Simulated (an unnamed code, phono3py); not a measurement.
# Heat carried by phonons in SrCl2 (Fm-3m), part 5 of 6

Aim: the lattice thermal conductivity of SrCl2 against temperature, and which phonons carry it.

Experimental results on record:
- thermal conductivity 2.3 W/m/K near room temperature (given in “Predicting the lattice thermal conductivity of solids by solving the Boltzmann transport equation: AFLOW - AAPL an automated, accurate and efficient framework”, 2017, arXiv:1611.05481)

unnamed code; DFT RPBE, scalar-relativistic, plane waves, PAW.

So far, κ at 300 K (relaxation time) (W/m/K): step 8 (third-order constants on small settings) 1.31. Also highest frequency (cm⁻¹): step 7 (stability check by linear response) 206; step 8 206. The relaxed cell has a = 7.181 Å (conventional setting).

### 9. Anharmonic force constants and conductivity, pair cutoff 3.741 Å, distances inside cutoff 2

Pairs of atoms inside the cutoff are displaced in a supercell, the forces give the cubic constants, and these give the three-phonon rates of the Boltzmann equation.

Input file input.yaml:

```yaml
crystal:
  lattice:
    - [0.0, 3.5907492735, 3.5907492735]
    - [3.5907492735, 0.0, 3.5907492735]
    - [3.5907492735, 3.5907492735, 0.0]
  atoms:
    - { symbol: Sr, position: [0.0, 0.0, 0.0] }
    - { symbol: Cl, position: [0.25, 0.25, 0.25] }
    - { symbol: Cl, position: [0.75, 0.75, 0.75] }
kpoints:
  mp_grid: { grid: [4, 4, 4] }
hamiltonian:
  xc: rpbe
scf:
  occupations: { method: fixed }
output:
  eigenvalues: true
phonons:
  method: fd
  dielectric: true
  qmesh: [4, 4, 4]
  temperatures: { t_max: 1000, t_step: 50 }
  qpath:
    path:
      - [[0.0, 0.0, 0.0], [0.5, 0.0, 0.5], [0.625, 0.25, 0.625]]
      - [[0.375, 0.375, 0.75], [0.0, 0.0, 0.0], [0.5, 0.5, 0.5], [0.5, 0.25, 0.75], [0.5, 0.0, 0.5]]
    npoints: 10
  third_order: { supercell: [2, 2, 2], pair_cutoff: 3.741 }
  lattice_thermal_conductivity:
    qmesh: [15, 15, 15]
    temperatures: [50.0, 100.0, 150.0, 200.0, 300.0, 400.0, 500.0, 600.0, 800.0]
    isotope_mass_variance:
      - { species: Cl, variance: 0.0005827 }
      - { species: Sr, variance: 6.1e-05 }
```

Launch:

```
> dft run input.yaml --threads 4 --pin off --max-ram 16384MiB --backend cpu --events-out ev --progress --plain --runs-dir out
```

Numbers of over 12 decimals in the logs are rounded to 6 here.

The log of the run:

```text
[...]
Crystal: 12 atoms, lattice volume = 370.378 Å³
Basis set: ecut = 420 eV, 7233 PW (Γ), FFT grids on a1, a2, −2a1−2a2+a3, exchange–correlation on 72×100×144 points (8 copies of the dense FFT grid, shifted against one another)
Bands: 60, of which v1, the nominal top of the filled ones, is band 48 counted from 1 (47 counted from 0)
Symmetry: 32 space group operations
k-points: 9 of 16
[...]
SCF iter   1: F=—  HF=-22899.958612 eV  |F-HF|=—  |Δ(HF+E_count)|=         —  Δρ=8.48e-8  dr2=1.14e-11  ethr=1.00e-12  ⟨swp⟩=3.0  Hψ=1360  notcnv=0
[...]
SCF iter   2: F=-22899.958612 eV  HF=-22899.958612 eV  |F-HF|=2.91e-11  |Δ(HF+E_count)|=  2.55e-11  Δρ=4.61e-8  dr2=3.09e-12  ethr=1.00e-12  ⟨swp⟩=4.1  Hψ=1609  notcnv=0
SCF 1 converged in 2 iterations: F = -22899.958612 eV  dr2 = 3.09e-12
[...]
Crystal: 3 atoms, lattice volume = 92.595 Å³
Basis set: ecut = 420 eV, 1837 PW (Γ), exchange–correlation on 72×72×72 points (8 copies of the dense FFT grid, shifted against one another)
Bands: 16, of which v1, the nominal top of the filled ones, is band 12 counted from 1 (11 counted from 0)
Symmetry: 48 space group operations
k-points: 13 of 64 (irreducible under 8 space group operations, time reversal used)
[...]
SCF iter   3: F=-5724.989653 eV  HF=-5724.989653 eV  |F-HF|=2.73e-12  |Δ(HF+E_count)|=  4.55e-12  Δρ=1.23e-7  dr2=4.79e-12  ethr=1.00e-12  ⟨swp⟩=1.0  Hψ=468  notcnv=0
SCF 2 converged in 3 iterations: F = -5724.989653 eV  dr2 = 4.79e-12
[...]
Symmetry: 1 space group operations
k-points: 10 of 16 (time reversal used)
[...]
SCF iter   7: F=-22899.958604 eV  HF=-22899.958604 eV  |F-HF|=3.64e-12  |Δ(HF+E_count)|=  2.55e-11  Δρ=1.98e-8  dr2=2.19e-12  ethr=1.00e-12  ⟨swp⟩=6.0  Hψ=2888  notcnv=0
SCF 3 converged in 7 iterations: F = -22899.958604 eV  dr2 = 2.19e-12
[...]
SCF iter   6: F=-22899.958604 eV  HF=-22899.958604 eV  |F-HF|=7.28e-12  |Δ(HF+E_count)|=  1.24e-10  Δρ=2.87e-8  dr2=4.54e-12  ethr=1.00e-12  ⟨swp⟩=6.0  Hψ=3210  notcnv=0
SCF 4 converged in 6 iterations: F = -22899.958604 eV  dr2 = 4.54e-12
[...]
SCF iter   5: F=-22899.958604 eV  HF=-22899.958604 eV  |F-HF|=1.46e-11  |Δ(HF+E_count)|=  1.13e-10  Δρ=2.87e-8  dr2=1.36e-12  ethr=1.00e-12  ⟨swp⟩=6.0  Hψ=2733  notcnv=0
SCF 5 converged in 5 iterations: F = -22899.958604 eV  dr2 = 1.36e-12
Basis set: ecut = 420 eV, 7247 PW (Γ), FFT grids on a1, a2, −a1+2a2+a3, exchange–correlation on 72×120×120 points (8 copies of the dense FFT grid, shifted against one another)
Symmetry: 16 space group operations
k-points: 7 of 16
SCF iter   1: F=—  HF=-22899.958611 eV  |F-HF|=—  |Δ(HF+E_count)|=         —  Δρ=8.70e-8  dr2=9.79e-12  ethr=1.00e-12  ⟨swp⟩=3.0  Hψ=1041  notcnv=0
[...]
SCF iter   2: F=-22899.958611 eV  HF=-22899.958611 eV  |F-HF|=1.82e-11  |Δ(HF+E_count)|=  4.00e-11  Δρ=4.83e-8  dr2=2.98e-12  ethr=1.00e-12  ⟨swp⟩=4.0  Hψ=1225  notcnv=0
SCF 6 converged in 2 iterations: F = -22899.958611 eV  dr2 = 2.98e-12
Symmetry: 2 space group operations
k-points: 7 of 16 (time reversal used)
[...]
SCF iter   7: F=-22899.958601 eV  HF=-22899.958601 eV  |F-HF|=3.64e-12  |Δ(HF+E_count)|=  3.64e-11  Δρ=2.12e-8  dr2=1.94e-12  ethr=1.00e-12  ⟨swp⟩=6.0  Hψ=2093  notcnv=0
SCF 7 converged in 7 iterations: F = -22899.958601 eV  dr2 = 1.94e-12
[...]
SCF iter   7: F=-22899.958605 eV  HF=-22899.958605 eV  |F-HF|=3.64e-12  |Δ(HF+E_count)|=  1.46e-11  Δρ=1.92e-8  dr2=1.85e-12  ethr=1.00e-12  ⟨swp⟩=6.0  Hψ=2800  notcnv=0
SCF 8 converged in 7 iterations: F = -22899.958605 eV  dr2 = 1.85e-12
[...]
SCF 9 converged in 6 iterations: F = -22899.958604 eV  dr2 = 4.92e-12
[...]
SCF 10 converged in 9 iterations: F = -22899.958604 eV  dr2 = 2.10e-12
[...]
SCF 11 converged in 6 iterations: F = -22899.958604 eV  dr2 = 4.26e-12
[...]
SCF 12 converged in 9 iterations: F = -22899.958604 eV  dr2 = 7.92e-13
Basis set: ecut = 420 eV, 7233 PW (Γ), FFT grids on a1, a2, −2a1+2a2+a3, exchange–correlation on 72×72×200 points (8 copies of the dense FFT grid, shifted against one another)
Symmetry: 64 space group operations
k-points: 6 of 16
[...]
SCF 13 converged in 2 iterations: F = -22899.958612 eV  dr2 = 1.15e-11
[...]
SCF 14 converged in 7 iterations: F = -22899.958603 eV  dr2 = 2.68e-12
[...]
SCF 15 converged in 6 iterations: F = -22899.958604 eV  dr2 = 3.98e-12
Basis set: ecut = 420 eV, 7209 PW (Γ), FFT grids on a1, a2, 2a1−a2+a3, exchange–correlation on 120×100×100 points (8 copies of the dense FFT grid, shifted against one another)
k-points: 5 of 16
[...]
SCF 16 converged in 2 iterations: F = -22899.958612 eV  dr2 = 1.10e-12
[...]
SCF 17 converged in 7 iterations: F = -22899.958604 eV  dr2 = 2.19e-12
k-points: 8 of 16 (time reversal used)
[...]
SCF 18 converged in 6 iterations: F = -22899.958605 eV  dr2 = 3.63e-12
[...]
SCF 19 converged in 3 iterations: F = -22899.958605 eV  dr2 = 2.97e-12
Basis set: ecut = 420 eV, 7279 PW (Γ), FFT grids on a1, a2, −a1−a2+a3, exchange–correlation on 72×72×240 points (8 copies of the dense FFT grid, shifted against one another)
k-points: 4 of 16
[...]
SCF 20 converged in 2 iterations: F = -22899.958611 eV  dr2 = 1.02e-11
[...]
SCF 21 converged in 7 iterations: F = -22899.958604 eV  dr2 = 1.79e-12
[...]
SCF 22 converged in 6 iterations: F = -22899.958604 eV  dr2 = 4.54e-12
[...]
SCF 23 converged in 8 iterations: F = -22899.958604 eV  dr2 = 5.67e-12
Crystal: 24 atoms, lattice volume = 740.756 Å³
Basis set: ecut = 420 eV, 14361 PW (Γ), exchange–correlation on 144×144×144 points (8 copies of the dense FFT grid, shifted against one another)
Bands: 120, of which v1, the nominal top of the filled ones, is band 96 counted from 1 (95 counted from 0)
[...]
SCF 33 converged in 7 iterations: F = -45799.915017 eV  dr2 = 5.19e-10
[...]
SCF 34 converged in 7 iterations: F = -45799.914985 eV  dr2 = 4.84e-10
[...]
SCF 35 converged in 7 iterations: F = -45799.914769 eV  dr2 = 4.98e-10
[...]
SCF 36 converged in 6 iterations: F = -45799.916173 eV  dr2 = 5.94e-10
[...]
SCF 37 converged in 7 iterations: F = -45799.915013 eV  dr2 = 5.29e-10
[...]
SCF 38 converged in 7 iterations: F = -45799.914985 eV  dr2 = 4.83e-10
[...]
SCF 39 converged in 7 iterations: F = -45799.914769 eV  dr2 = 4.97e-10
[...]
SCF 40 converged in 7 iterations: F = -45799.913021 eV  dr2 = 2.31e-10
[...]
SCF 46 converged in 7 iterations: F = -45799.915003 eV  dr2 = 1.30e-10
[...]
SCF 47 converged in 7 iterations: F = -45799.915244 eV  dr2 = 8.50e-11
[...]
SCF iter   7: F=-45799.915136 eV  HF=-45799.915136 eV  |F-HF|=5.82e-11  |Δ(HF+E_count)|=   2.46e-9  Δρ=1.10e-7  dr2=1.25e-10  ethr=1.00e-12  ⟨swp⟩=4.1  Hψ=3309  notcnv=0
SCF 48 converged in 7 iterations: F = -45799.915136 eV  dr2 = 1.25e-10
[...]
SCF iter   7: F=-45799.915142 eV  HF=-45799.915142 eV  |F-HF|=8.00e-11  |Δ(HF+E_count)|=   2.39e-9  Δρ=1.14e-7  dr2=1.34e-10  ethr=1.00e-12  ⟨swp⟩=4.1  Hψ=3310  notcnv=0
SCF 49 converged in 7 iterations: F = -45799.915142 eV  dr2 = 1.34e-10
[...]
SCF iter   7: F=-45799.915105 eV  HF=-45799.915105 eV  |F-HF|=8.73e-11  |Δ(HF+E_count)|=   2.89e-9  Δρ=1.02e-7  dr2=1.07e-10  ethr=1.00e-12  ⟨swp⟩=4.1  Hψ=3316  notcnv=0
SCF 50 converged in 7 iterations: F = -45799.915105 eV  dr2 = 1.07e-10
[...]
SCF iter   7: F=-45799.915112 eV  HF=-45799.915112 eV  |F-HF|=1.09e-10  |Δ(HF+E_count)|=   2.98e-9  Δρ=1.09e-7  dr2=1.13e-10  ethr=1.00e-12  ⟨swp⟩=4.1  Hψ=3315  notcnv=0
SCF 51 converged in 7 iterations: F = -45799.915112 eV  dr2 = 1.13e-10
[...]
SCF iter   7: F=-45799.915841 eV  HF=-45799.915841 eV  |F-HF|=9.46e-11  |Δ(HF+E_count)|=   2.42e-9  Δρ=9.48e-8  dr2=9.28e-11  ethr=1.00e-12  ⟨swp⟩=4.2  Hψ=2075  notcnv=0
SCF 52 converged in 7 iterations: F = -45799.915841 eV  dr2 = 9.28e-11
[...]
SCF iter   7: F=-45799.915119 eV  HF=-45799.915119 eV  |F-HF|=7.28e-11  |Δ(HF+E_count)|=   2.63e-9  Δρ=1.11e-7  dr2=1.30e-10  ethr=1.00e-12  ⟨swp⟩=4.1  Hψ=3309  notcnv=0
SCF 53 converged in 7 iterations: F = -45799.915119 eV  dr2 = 1.30e-10
[...]
SCF iter   7: F=-45799.914444 eV  HF=-45799.914444 eV  |F-HF|=9.46e-11  |Δ(HF+E_count)|=   2.38e-9  Δρ=1.15e-7  dr2=1.34e-10  ethr=1.00e-12  ⟨swp⟩=4.8  Hψ=2088  notcnv=0
SCF 54 converged in 7 iterations: F = -45799.914444 eV  dr2 = 1.34e-10
[...]
SCF iter   7: F=-45799.915841 eV  HF=-45799.915841 eV  |F-HF|=6.55e-11  |Δ(HF+E_count)|=   2.36e-9  Δρ=9.38e-8  dr2=9.13e-11  ethr=1.00e-12  ⟨swp⟩=4.2  Hψ=2075  notcnv=0
SCF 55 converged in 7 iterations: F = -45799.915841 eV  dr2 = 9.13e-11
[...]
SCF iter   7: F=-45799.915128 eV  HF=-45799.915128 eV  |F-HF|=8.00e-11  |Δ(HF+E_count)|=   2.77e-9  Δρ=1.14e-7  dr2=1.28e-10  ethr=1.00e-12  ⟨swp⟩=4.1  Hψ=3310  notcnv=0
SCF 56 converged in 7 iterations: F = -45799.915128 eV  dr2 = 1.28e-10
[...]
SCF iter   7: F=-45799.914367 eV  HF=-45799.914367 eV  |F-HF|=5.82e-11  |Δ(HF+E_count)|=   2.47e-9  Δρ=1.11e-7  dr2=1.22e-10  ethr=1.00e-12  ⟨swp⟩=4.2  Hψ=2069  notcnv=0
SCF 57 converged in 7 iterations: F = -45799.914367 eV  dr2 = 1.22e-10
SCF converged after 2 iterations
Free energy (F): -22899.958612 eV
[...]
Internal energy: -22899.958612 eV  (E = F + TS)
E sigma→0 (E₀):  -22899.958612 eV
Fermi energy:    2.435805 eV
[...]
--- Band table (eV; the first three rows and the last of 9) ---
  k-point 0: bands = [... 44 lower, 2.1407, 2.2047, 2.2047, 2.4358, 7.7688, 8.1889, 8.7035, 8.7035, ... 8 higher]
  k-point 1: bands = [... 44 lower, 1.9401, 1.9401, 2.0453, 2.0453, 8.7027, 8.7027, 8.8240, 8.8240, ... 8 higher]
  k-point 2: bands = [... 44 lower, 2.1493, 2.1493, 2.1493, 2.1493, 8.6106, 8.6106, 9.1901, 9.1901, ... 8 higher]
  k-point 8: bands = [... 44 lower, 2.1823, 2.1823, 2.3510, 2.3510, 8.8209, 8.8209, 9.2172, 9.2172, ... 8 higher]
[...]
ASR residual: 5.672e-4 → 0.000e0 eV/Å²; symmetrization residual: 7.768e-5 eV/Å²
  largest component of a force at the reference: 2.8e-8 eV/Å
  ASR residual per site (eV/Å²): 5.67e-4 2.51e-4 2.51e-4
  Γ frequencies (cm⁻¹): 0.00 0.00 0.00 107.06 107.06 107.06 159.08 159.08 159.08
[...]
ε∞ (high-frequency dielectric tensor):
        2.743242    -0.000000    -0.000000
        0.000000     2.743242    -0.000000
        0.000000     0.000000     2.743242
[...]
Born effective charges Z* (e; rows j = field, columns β = displacement):
    site 0:
         2.51176    0.00000    0.00000
         0.00000    2.51176    0.00000
         0.00000   -0.00000    2.51176
    site 1:
        -1.25588   -0.00000    0.00000
        -0.00000   -1.25588   -0.00000
         0.00000    0.00000   -1.25588
    site 2:
        -1.25588   -0.00000    0.00000
        -0.00000   -1.25588   -0.00000
         0.00000    0.00000   -1.25588
  Z* charge neutrality: 8.050e-5 e pre-enforcement
[...]
optical modes at Γ without the LO–TO term, one row a degenerate level:
      ω (cm⁻¹)  modes    IR ((D/Å)²/amu)
        107.06      3            11.1423
        159.08      3             0.0000
  optical modes at Γ + LO–TO along q̂ = [1.0000, 0.0000, 0.0000]:
      ω (cm⁻¹)  modes    IR ((D/Å)²/amu)
        107.06      2             7.4282
        159.08      3             0.0000
        206.51      1             3.7141
  optical modes at Γ + LO–TO along q̂ = [0.0000, 1.0000, 0.0000]:
      ω (cm⁻¹)  modes    IR ((D/Å)²/amu)
        107.06      2             7.4282
        159.08      3             0.0000
        206.51      1             3.7141
  optical modes at Γ + LO–TO along q̂ = [0.0000, 0.0000, 1.0000]:
      ω (cm⁻¹)  modes    IR ((D/Å)²/amu)
        107.06      2             7.4282
        159.08      3             0.0000
        206.51      1             3.7141
--- Phonons (by wavevector): 8 wavevectors in 5 supercells ---
[...]
joined force constants: q→R imaginary residual 5.37e-18
[...]
159 force-constant blocks with the first atom in the home cell, fitted with 21 parameters over 6 symmetry orbits; no atom triplet left out
[...]
50.00            6.7732          6.8896           7          converged          7.663e-1
      100.00            3.1661          3.2161           6          converged          7.785e-1
      150.00            2.1737          2.2057           6          converged          7.794e-1
      200.00            1.6902          1.7138           6          converged          7.794e-1
      300.00            1.2078          1.2234           6          converged          7.792e-1
      400.00            0.9642          0.9759           6          converged          7.791e-1
      500.00            0.8159          0.8252           6          converged          7.790e-1
      600.00            0.7152          0.7229           6          converged          7.789e-1
      800.00            0.5855          0.5913           6          converged          7.788e-1
```

The job ended after 5.4 min (4 threads of Arm Neoverse V1, shared host; peak memory 2.2 GiB).

This step gave:

* κ at 300 K (relaxation time): 1.208 W/m/K
* κ at 300 K (full solution): 1.223 W/m/K
* mean free path at half of κ: 2.52 nm
* share of κ above the three lowest branches: 0.273
* third-order blocks: 159
* largest relative sum-rule correction: 0.07402
* displaced cells, third order: 33

LO-TO term included. The phonon branches at the labelled points (cm⁻¹):

| point | branch 1 | branch 2 | branch 3 | branch 4 | branch 5 | branch 6 | branch 7 | branch 8 | branch 9 |
| --- | --- | --- | --- | --- | --- | --- | --- | --- | --- |
| Γ | 0 | 0 | 0 | 107 | 107 | 159 | 159 | 159 | 206 |
| halfway | 35 | 35 | 96 | 97 | 97 | 121 | 162 | 162 | 201 |
| X | 39 | 67 | 67 | 73 | 73 | 137 | 166 | 166 | 192 |
| halfway | 43 | 66 | 73 | 79 | 79 | 132 | 164 | 165 | 191 |
| U | 50 | 65 | 87 | 92 | 93 | 120 | 158 | 164 | 187 |
| jump to K | 50 | 65 | 87 | 92 | 93 | 120 | 158 | 164 | 187 |
| halfway | 40 | 55 | 83 | 97 | 124 | 140 | 141 | 164 | 188 |
| Γ | 0 | 0 | 0 | 107 | 107 | 159 | 159 | 159 | 206 |
| halfway | 44 | 44 | 68 | 112 | 112 | 152 | 152 | 153 | 190 |
| L | 59 | 59 | 104 | 130 | 130 | 134 | 134 | 156 | 160 |
| halfway | 62 | 80 | 84 | 92 | 113 | 135 | 136 | 166 | 178 |
| W | 56 | 62 | 68 | 103 | 103 | 132 | 132 | 174 | 185 |
| halfway | 46 | 67 | 70 | 78 | 95 | 127 | 157 | 169 | 190 |
| X | 39 | 67 | 67 | 73 | 73 | 137 | 166 | 166 | 192 |

The phonon branches as a text plot (rows in cm⁻¹):

```
    202 |********                 *********
    194 |        ********        *         **                 ***
    185 |                ****  **            *         *******
    176 |                    **               *      **  ***
    168 |        ****************              **  ** ***   *****
    159 |********       ***      ***********     *****        *
    151 |  *               **    ***       ******           **
    142 |   *                ** *             **    *      *
    133 |    **   ******       *                ***********   ***
    125 |      * *      **   ** *              ** **       * *
    116 |                 ***    ***        ***    ****     *
    108 |***    *                   ********     ** *  **  **
     99 |   ****           *********           **  ***  **** *
     90 |       **       ***   *              *      ***    * *
     82 |    **  ***   ***      *            *        **     *
     73 |           ****         *                  ** **     ***
     65 |   *     *************             *     ***************
     56 |         **       ****** **       *  ******     ***
     47 |        *  *   ***    * *          **              ***
     39 |  *   **    ***        * ***     **                   **
     30 |    **                  *  *    **
     22 | * *                     ** *   *
     13 |  *                        **  *
      4 |**                          ***
         Γ           X  U|K            Γ         L        W     X
```

W/m/K. Kappa, by row:

| T (K) | RTA xx | RTA yy | RTA zz | full xx | full yy | full zz | coherence part xx | coherence part yy | coherence part zz | ending | iterations | least Ritz value |
| --- | --- | --- | --- | --- | --- | --- | --- | --- | --- | --- | --- | --- |
| 50 | 6.773 | 6.773 | 6.773 | 6.89 | 6.89 | 6.89 | 0.08707 | 0.08707 | 0.08707 | converged | 7 | 0.766 |
| 100 | 3.166 | 3.166 | 3.166 | 3.216 | 3.216 | 3.216 | 0.1668 | 0.1668 | 0.1668 | converged | 6 | 0.778 |
| 150 | 2.174 | 2.174 | 2.174 | 2.206 | 2.206 | 2.206 | 0.1972 | 0.1972 | 0.1972 | converged | 6 | 0.779 |
| 200 | 1.69 | 1.69 | 1.69 | 1.714 | 1.714 | 1.714 | 0.2114 | 0.2114 | 0.2114 | converged | 6 | 0.779 |
| 300 | 1.208 | 1.208 | 1.208 | 1.223 | 1.223 | 1.223 | 0.2227 | 0.2227 | 0.2227 | converged | 6 | 0.779 |
| 400 | 0.9642 | 0.9642 | 0.9642 | 0.9759 | 0.9759 | 0.9759 | 0.2254 | 0.2254 | 0.2254 | converged | 6 | 0.779 |
| 500 | 0.8159 | 0.8159 | 0.8159 | 0.8252 | 0.8252 | 0.8252 | 0.2247 | 0.2247 | 0.2247 | converged | 6 | 0.779 |
| 600 | 0.7152 | 0.7152 | 0.7152 | 0.7229 | 0.7229 | 0.7229 | 0.2225 | 0.2225 | 0.2225 | converged | 6 | 0.779 |
| 800 | 0.5855 | 0.5855 | 0.5855 | 0.5913 | 0.5913 | 0.5913 | 0.2159 | 0.2159 | 0.2159 | converged | 6 | 0.779 |

Table of lattice thermal conductivity by temperature:

| temperature (K) | RTA xx (W/m/K) | full xx (W/m/K) |
| --- | --- | --- |
| 50 | 6.77 | 6.89 |
| 100 | 3.17 | 3.22 |
| 150 | 2.17 | 2.21 |
| 200 | 1.69 | 1.71 |
| 300 | 1.21 | 1.22 |
| 400 | 0.964 | 0.976 |
| 500 | 0.816 | 0.825 |
| 600 | 0.715 | 0.723 |
| 800 | 0.586 | 0.591 |

The modes has structure finer than the step of the table below, so its rows give means over 5 cm⁻¹, whole bins alone (the curve runs from -10 to 222 cm⁻¹). Peaks (cm⁻¹: height): Cl 58.6: 0.0378, 92.2: 0.0453, 163.7: 0.104, 184.2: 0.0524; Sr 61.5: 0.0794, 92.2: 0.0531, 121.4: 0.0289.

Phonopy on the run's constants, 13x13x13 mesh, Gaussian sigma 2.0 cm⁻¹. Table of modes by wavenumber; means over each step; values in 1/cm⁻¹/cell:

| wavenumber (cm⁻¹) | Cl | Sr |
| --- | --- | --- |
| -5 | 1.3e-5 | 1.8e-5 |
| 0 | 9.2e-5 | 1.1e-4 |
| 5 | 7.1e-5 | 9.3e-5 |
| 10 | 5.3e-4 | 6.8e-4 |
| 15 | 9.9e-4 | 0.00130 |
| 20 | 0.00190 | 0.00257 |
| 25 | 0.00269 | 0.00375 |
| 30 | 0.00353 | 0.00507 |
| 35 | 0.00515 | 0.00743 |
| 40 | 0.00773 | 0.0103 |
| 45 | 0.0131 | 0.0138 |
| 50 | 0.0191 | 0.0206 |
| 55 | 0.0298 | 0.0362 |
| 60 | 0.0350 | 0.0700 |
| 65 | 0.0264 | 0.0636 |
| 70 | 0.0213 | 0.0243 |
| 75 | 0.0220 | 0.0146 |
| 80 | 0.0206 | 0.0128 |
| 85 | 0.0232 | 0.0231 |
| 90 | 0.0398 | 0.0452 |
| 95 | 0.0414 | 0.0434 |
| 100 | 0.0374 | 0.0330 |
| 105 | 0.0423 | 0.0322 |
| 110 | 0.0370 | 0.0268 |
| 115 | 0.0317 | 0.0153 |
| 120 | 0.0433 | 0.0248 |
| 125 | 0.0385 | 0.0182 |
| 130 | 0.0408 | 0.0108 |
| 135 | 0.0403 | 0.00492 |
| 140 | 0.0410 | 0.00135 |
| 145 | 0.0405 | 5.9e-4 |
| 150 | 0.0417 | 5.0e-4 |
| 155 | 0.0561 | 9.5e-4 |
| 160 | 0.0877 | 0.00143 |
| 165 | 0.0931 | 0.00148 |
| 170 | 0.0462 | 0.00127 |
| 175 | 0.0206 | 0.00159 |
| 180 | 0.0357 | 0.00372 |
| 185 | 0.0495 | 0.00538 |
| 190 | 0.0356 | 0.00566 |
| 195 | 0.0171 | 0.00548 |
| 200 | 0.00699 | 0.00394 |
| 205 | 0.00250 | 0.00174 |
| 210 | 1.5e-4 | 1.1e-4 |
| 215 | 0 | 0 |

Distinct triplets, nearest first. Third order norms, by row:

| sites | side 1 (Å) | side 2 (Å) | side 3 (Å) | norm of the 27 components (eV/Å³) |
| --- | --- | --- | --- | --- |
| Sr-Sr-Sr | 0 | 0 | 0 | 0 |
| Cl-Cl-Cl | 0 | 0 | 0 | 9.186 |
| Sr-Cl-Cl | 0 | 3.11 | 3.11 | 4.402 |
| Sr-Cl-Sr | 0 | 3.11 | 3.11 | 4.538 |
| Sr-Cl-Cl | 3.11 | 3.11 | 3.59 | 0.093 |
| Cl-Cl-Cl | 0 | 3.59 | 3.59 | 1.576 |

Born charge (rows field, columns displacement) (e), principal values of the symmetric part by kind of site:

| atom | atoms with these values | low | middle | high | mean |
| --- | --- | --- | --- | --- | --- |
| Sr1 | 1 | 2.51 | 2.51 | 2.51 | 2.51 |
| Cl2 | 2 | -1.26 | -1.26 | -1.26 | -1.26 |

In full for Cl2:

```
-1.26  0.00  0.00
 0.00 -1.26  0.00
 0.00  0.00 -1.26
```

RTA, 300 K. Kappa by branch, by row:

| branch (by rank) | mean frequency (THz) | mean rms speed (km/s) | median lifetime (ps) | share of kappa |
| --- | --- | --- | --- | --- |
| 1 | 1.56 | 1.34 | 0.914 | 0.166 |
| 2 | 1.79 | 1.45 | 1.06 | 0.242 |
| 3 | 2.47 | 1.99 | 0.56 | 0.319 |
| 4 | 2.94 | 1.41 | 0.419 | 0.051 |
| 5 | 3.26 | 1.77 | 0.386 | 0.075 |
| 6 | 3.85 | 1.75 | 0.451 | 0.08 |
| 7 | 4.48 | 1.53 | 0.308 | 0.047 |
| 8 | 4.92 | 0.64 | 0.319 | 0.007 |
| 9 | 5.57 | 0.96 | 0.249 | 0.012 |

(Continued in part 6 of 6.)

[Logs are printed without paths, hosts, clocks, repeated set-up lines and the standing remarks that a program may print on its own settings, such as how far it seeks lower states.]

[Hosts, paths, dates, database ids (printed as entryN), source tags and the programs' standing remarks are cut or masked in the printed files.]

[A step with changed settings may run another functional than the one named; its input shows which.]

[Pressures of single members of a volume series are the stress at the run's cutoff; with an incomplete basis they can lie off −dE/dV of the same runs, and they are not shown converged.]
